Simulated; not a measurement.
Two G0W0 runs on Ta3SBr7 (layers cut from the bulk crystal).

The cell holds 11 atoms: 1 S, 7 Br and 3 Ta. Cell: a = 6.968 Å, b = 6.968 Å, c = 30.100 Å, α = 90.0°, β = 90.0°, γ = 120.0°. It derives from Ta3SBr7. Vacuum lies along c.

```xyz
11
Lattice="6.9678 0.0007 0.0000 -3.4845 6.0339 0.0000 0.0000 0.0000 30.1000" Properties=species:S:1:pos:R:3
S     0.2327    3.8883   13.3269
Br    2.0092    0.8911   13.6581
Br    3.7166    3.8491   13.6581
Br    5.4246    0.8914   13.6580
Ta   -1.1865    4.7075   15.0650
Ta    1.6516    4.7077   15.0650
Ta    0.2328    2.2497   15.0650
Br   -3.2514    5.8994   16.4491
Br   -1.5441    2.8622   16.7731
Br    0.2325    5.9401   16.7731
Br    2.0096    2.8626   16.7731
```

The structure was relaxed with PBEsol-D3(BJ). The runs that relaxed it are not among those shown. Spin-orbit coupling is left out unless a run names it. PAW set soft_2, made with PBE.

The first (start PBEsol, 3×3×1 mesh, 1016 empty bands, screening to 50 eV; 8 threads of Arm Neoverse V2, shared host) gave, on its mesh: starting gap 0.95 eV, G0W0 gap 1.93 eV, mean of 1 + 4πα/V (set by the cell height) 1.98, 8.7 min.

The second gave: starting gap 0.95 eV, G0W0 gap 2.16 eV, mean of 1 + 4πα/V (set by the cell height) 1.99, 2.1 min.

Q: What was changed in the input? Choose among start, files, mesh, bands and cutoff, frequency model or another key.

Changed: empty bands from 1016 to 425 and screening cutoff (eV) from 50.0 to 28. The starting gap stayed, which rules out the functional and points to the GW step. Other changes could give like numbers; this is the one that was made.

Limits: not at the basis limit; coarse mesh for a sheet; no spin-orbit coupling.

[Paths, hosts, dates, memory and timing lines, banners, echoed tables and standing remarks are left out of the program output.]

[Logs are printed without paths, hosts, clocks, repeated set-up lines and the standing remarks that a program may print on its own settings, such as how far it seeks lower states.]

[Runs of the session that timed out or met a known fault of the program may be left out.]

[Cells called generated may have been cut or substituted from an entry of the Crystallography Open Database or the Materials Project.]

[Hosts, paths, dates, database ids (printed as entryN), source tags and the programs' standing remarks are cut or masked in the printed files.]
